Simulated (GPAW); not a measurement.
# Near-edge structure at the Si K edge of SiC (Moissanite 3C, F-43m), part 2 of 2

How does the Si K edge of SiC (Moissanite 3C, F-43m) move when the bonds are compressed or stretched?

GPAW 26.7.0; X-ray absorption from dipole matrix elements to empty bands, plane-wave PAW PBE.

So far. Step 8 (Spectrum with FCH, Si atom 1): Against the first run the r.m.s. difference is 17 %. A shift of +0.2 eV leaves 10 %. The highest intensity below 16 eV goes from 5.6 eV (2.85) to 5.9 eV (2.88). Step 10 (Spectrum with FCH, Si atom 1): The scaled spectrum changes by 16 % r.m.s. A shift of -0.2 eV leaves 8 %. The highest intensity below 16 eV goes from 5.6 eV (2.85) to 5.4 eV (2.87).

### Step 12. Spectrum with FCH, Si atom 1

Changed against the first core-hole run: volume scale from 1 to 1.06.

Contents of xas.py:

```python
import numpy as np
from ase import Atoms
from ase.parallel import parprint, paropen
from gpaw import GPAW, PW, FermiDirac, Mixer, MixerDif, setup_paths
from gpaw.test import gen
setup_paths.insert(0, '.')
gen('Si', name='fch1s', xcname='PBE', corehole=(1, 0, 1), write_xml=True)
from gpaw.mpi import world
world.barrier()

atoms = Atoms('Si8C8',
    cell=[[0, 4.44347268, 4.44347268],
     [4.44347268, 0, 4.44347268],
     [4.44347268, 4.44347268, 0]],
    scaled_positions=[[0, 0, 0],
     [0, 0, 0.5],
     [0, 0.5, 0],
     [0.5, 0, 0],
     [0, 0.5, 0.5],
     [0.5, 0, 0.5],
     [0.5, 0.5, 0],
     [0.5, 0.5, 0.5],
     [0.375, 0.375, 0.375],
     [0.375, 0.375, 0.875],
     [0.375, 0.875, 0.375],
     [0.875, 0.375, 0.375],
     [0.375, 0.875, 0.875],
     [0.875, 0.375, 0.875],
     [0.875, 0.875, 0.375],
     [0.875, 0.875, 0.875]],
    pbc=True)
atoms.calc = calc = GPAW(legacy_gpaw=True, mode=PW(430, force_complex_dtype=True), xc='PBE', setups={0: 'fch1s'},
    kpts={'size': (4, 4, 4), 'gamma': True}, occupations=FermiDirac(0.02),
    charge=0, mixer=Mixer(0.1, 5, 50), maxiter=150,
    convergence={'density': 0.0001, 'eigenstates': 1e-6}, txt='scf.txt')
energy = atoms.get_potential_energy() + calc.get_reference_energy()
ef = calc.get_fermi_level()
out = dict(energy=energy, fermi=ef, forces=atoms.get_forces().tolist())
parprint(f'all-electron energy {energy:.4f} eV, Fermi level {ef:.4f} eV')
ev = np.array([[calc.get_eigenvalues(k, s) for k in range(len(calc.get_ibz_k_points()))] for s in range(calc.get_number_of_spins())])
out['homo'], out['lumo'], out['counts'] = ev[ev < ef].max(), ev[ev > ef].min(), sorted(set((ev < ef).sum((0, 2)).tolist()))
out['filled'] = (ev[:, 0] < ef).sum(1).tolist()

from ase.units import Ha
from gpaw.xas import dipole_matrix_elements
nb = int(calc.get_number_of_electrons() / 2) + 107
top, nb = nb, nb + 8 + nb // 12
nscf = calc.fixed_density(kpts={'size': (5, 5, 5), 'gamma': True}, nbands=nb,
    convergence={'bands': top, 'eigenstates': 5e-3}, maxiter=60, txt='nscf.txt')
cell = atoms.cell.array
ops = [cell.T @ U.T @ np.linalg.inv(cell.T) for U in nscf.wfs.kd.symmetry.op_scc]
filled = [32]  # bands filled in the ground state, by spin
E = np.arange(-6, 34, 0.1)
fwhm = np.interp(E, [4, 25], [0.9, 3.5])
Y, X, zero, highest = 0, 0, 1e9, 1e9
for spin in range(nscf.get_number_of_spins()):
    wfs = nscf.wfs
    mine = wfs.bd.get_slice()  # this rank's bands
    A = dipole_matrix_elements(wfs.setups[0])
    eps = np.zeros((wfs.kd.nibzkpts, nb))
    d = np.zeros((3, A.shape[1], wfs.kd.nibzkpts, nb), complex)
    for kpt in wfs.kpt_u:
        if kpt.s == spin and 0 in kpt.P_ani:
            eps[kpt.k, mine] = kpt.eps_n * Ha
            d[:, :, kpt.k, mine] = (kpt.weight * wfs.nspins / 2) ** 0.5 * np.inner(A, kpt.P_ani[0])
    world.sum(eps)
    world.sum(d)
    T = np.einsum('amkn,bmkn->abkn', d, d.conj()).real
    T = sum(np.einsum('ai,ijkn,bj->abkn', R, T, R) for R in ops) / len(ops)
    empty = np.ones_like(eps, bool) & (np.arange(nb) >= filled[spin])
    zero, highest = min(zero, eps[empty].min()), min(highest, eps[:, top - 1].min())
    lines = [(eps, T, empty)] if spin == 0 else lines + [(eps, T, empty)]
for eps, T, empty in lines:
    f = np.einsum('aakn->akn', T).reshape(3, -1)
    x = eps.ravel() - zero
    w = np.interp(x, E, fwhm) / 2.35482
    g = np.exp(-0.5 * ((E[:, None] - x) / w) ** 2) / (w * (2 * np.pi) ** 0.5)
    Y = Y + (f * empty.ravel()) @ g.T
    X = X + (f * ~empty.ravel()) @ g.T
out.update(E=E.round(2).tolist(), xas=Y.tolist(), xes=X.tolist(), zero=zero, valid=highest - zero, nk=len(eps), nb=nb)
for i in range(0, len(E), 10):
    parprint(f'{E[i]:7.2f}', *(f'{v:10.3e}' for v in Y[:, i]))
import json
with paropen('out.json', 'w') as f:
    json.dump(out, f)
```

The run is started by

```console
$ OMP_NUM_THREADS=1 mpirun -n 4 gpaw python xas.py
```

The job ended after 41 s (4 MPI ranks of Arm Neoverse V1, shared host; peak memory 0.29 GiB).

| E (eV) | first run | this run |
| --- | --- | --- |
| -2.0 | 0.00 | 0.00 |
| -1.0 | 0.00 | 0.00 |
| 0.0 | 0.05 | 0.06 |
| 1.0 | 0.40 | 0.55 |
| 2.0 | 0.98 | 1.13 |
| 3.0 | 0.78 | 0.93 |
| 4.0 | 1.78 | 1.76 |
| 5.0 | 2.06 | 2.77 |
| 6.0 | 2.52 | 1.55 |
| 7.0 | 1.04 | 0.94 |
| 8.0 | 0.89 | 0.81 |
| 9.0 | 0.72 | 0.68 |
| 10.0 | 0.72 | 0.74 |
| 11.0 | 0.83 | 0.71 |
| 12.0 | 0.64 | 0.42 |
| 13.0 | 0.41 | 0.37 |
| 14.0 | 0.41 | 0.44 |
| 15.0 | 0.41 | 0.48 |
| 16.0 | 0.46 | 0.81 |
| 17.0 | 0.85 | 1.47 |
| 18.0 | 1.53 | 1.73 |
| 19.0 | 1.82 | 1.23 |
| 20.0 | 1.36 | 0.67 |
| 21.0 | 0.79 | 0.44 |
| 22.0 | 0.53 | 0.39 |
| 23.0 | 0.44 | 0.39 |
| 24.0 | 0.43 | 0.43 |
| 25.0 | 0.47 | 0.49 |
| 26.0 | 0.52 | 0.55 |
| 27.0 | 0.58 | 0.59 |

The scaled spectrum changes by 30 % r.m.s. A shift of -0.6 eV leaves 15 %. The highest intensity below 16 eV goes from 5.6 eV (2.85) to 5.2 eV (2.91).

The photon energy of the zero moves by +0.22 eV.

### Step 13. The volumes side by side

| volume | nearest distance (Å) | shift of the zero (eV) | maximum 1 (eV above own zero) | maximum 2 (eV above own zero) | maximum 3 (eV above own zero) | maximum 4 (eV above own zero) |
| --- | --- | --- | --- | --- | --- | --- |
| 0.94 | 1.849 | -0.25 | 2.6 | 4.5 | 6.1 | 20.0 |
| 0.97 | 1.868 | -0.12 | 2.4 | 4.3 | 5.9 | 19.4 |
| 1 | 1.887 | +0.00 | 2.3 | 4.1 | 5.6 | 18.9 |
| 1.03 | 1.906 | +0.11 | 2.2 | 4.0 | 5.4 | 18.3 |
| 1.06 | 1.924 | +0.22 | 2.0 | 3.8 | 5.2 | 17.8 |

The curves, each shifted by its zero's change so that they share one photon-energy axis, counted from the zero at V × 1:

| E (eV) | V × 0.94 | V × 0.97 | V × 1 | V × 1.03 | V × 1.06 |
| --- | --- | --- | --- | --- | --- |
| -2.0 | 0.00 | 0.00 | 0.00 | 0.00 | 0.00 |
| -1.0 | 0.00 | 0.00 | 0.00 | 0.00 | 0.00 |
| 0.0 | 0.08 | 0.06 | 0.05 | 0.04 | 0.03 |
| 1.0 | 0.45 | 0.42 | 0.40 | 0.38 | 0.38 |
| 2.0 | 0.95 | 0.96 | 0.98 | 1.02 | 1.06 |
| 3.0 | 0.75 | 0.76 | 0.78 | 0.81 | 0.86 |
| 4.0 | 1.75 | 1.76 | 1.78 | 1.78 | 1.78 |
| 5.0 | 1.92 | 1.96 | 2.06 | 2.21 | 2.42 |
| 6.0 | 2.88 | 2.72 | 2.52 | 2.28 | 2.02 |
| 7.0 | 1.37 | 1.17 | 1.04 | 0.97 | 0.95 |
| 8.0 | 0.97 | 0.92 | 0.89 | 0.87 | 0.86 |
| 9.0 | 0.83 | 0.76 | 0.72 | 0.70 | 0.69 |
| 10.0 | 0.74 | 0.73 | 0.72 | 0.71 | 0.71 |
| 11.0 | 0.87 | 0.85 | 0.83 | 0.79 | 0.75 |
| 12.0 | 0.85 | 0.75 | 0.64 | 0.55 | 0.47 |
| 13.0 | 0.56 | 0.47 | 0.41 | 0.37 | 0.36 |
| 14.0 | 0.44 | 0.42 | 0.41 | 0.42 | 0.43 |
| 15.0 | 0.43 | 0.42 | 0.41 | 0.42 | 0.46 |
| 16.0 | 0.39 | 0.41 | 0.46 | 0.56 | 0.70 |
| 17.0 | 0.52 | 0.66 | 0.85 | 1.08 | 1.33 |
| 18.0 | 1.03 | 1.29 | 1.53 | 1.69 | 1.74 |
| 19.0 | 1.75 | 1.86 | 1.82 | 1.64 | 1.37 |
| 20.0 | 1.96 | 1.70 | 1.36 | 1.03 | 0.76 |
| 21.0 | 1.48 | 1.10 | 0.79 | 0.59 | 0.47 |
| 22.0 | 0.92 | 0.68 | 0.53 | 0.44 | 0.39 |
| 23.0 | 0.64 | 0.52 | 0.44 | 0.40 | 0.39 |
| 24.0 | 0.54 | 0.47 | 0.43 | 0.42 | 0.42 |
| 25.0 | 0.52 | 0.48 | 0.47 | 0.47 | 0.48 |
| 26.0 | 0.55 | 0.53 | 0.52 | 0.53 | 0.54 |

### Step 14. Outcome

| Property | Result |
| --- | --- |
| absorber and edge | Si K, atom 1 of the ground-state input (counted from 1) |
| surroundings | 4 C at 1.89 Å (tetrahedral, site symmetry -43m) |
| highest intensity below 16 eV | 5.6 eV above the zero, height 2.85 |
| photon energy of the zero, with the added terms | 1837.5 eV (raw 1852.5 eV; uncertain by a few eV) |

In words: From V × 0.94 to V × 1.06 the nearest distance grows by 0.076 Å and the zero moves by +0.47 eV. Above their own zero, the maxima move from 2.6 to 2.0 eV, from 4.5 to 3.8 eV, from 6.1 to 5.2 eV and from 20.0 to 17.8 eV. The one highest in energy moves most, in the direction that the rule ΔE·R² ≈ constant for scattering resonances gives. The Si K edge of atom 1, with 4 C at 1.89 Å (tetrahedral, site symmetry -43m), has its highest intensity of the first 16 eV at 5.6 eV above the zero, near 1843 eV in photon energy (uncertain by a few eV), 2.9 times the mean level of the first 20 eV (Gaussian full width 0.9 eV up to 4 eV, rising linearly to 3.5 eV at 25 eV). The holes are only 6.2 Å apart, so the shape is probably not converged with cell size; no larger cell was run here. The mesh is coarse (0.25 Å⁻¹ between points), so small maxima may be mesh ripples. Lifetime broadening is put in by hand, and intensities beyond about 20 eV depend on it and on the partial waves; weight that the partial waves miss at high energy is lost. The structure is a published determination, not relaxed.

[Logs are printed without paths, hosts, clocks, repeated set-up lines and the standing remarks that a program may print on its own settings, such as how far it seeks lower states.]

[Hosts, paths, dates, database ids (printed as entryN), source tags and the programs' standing remarks are cut or masked in the printed files.]

[Lists of maxima count a maximum above −3 eV only where it reaches 4 % of the highest in the window and stands out from its surroundings by 2 % of it (1.5 % where it reaches 55 %); shoulders and weaker maxima are passed over, and of the rest the first, up to two pre-edge ones and the few strongest are named.]
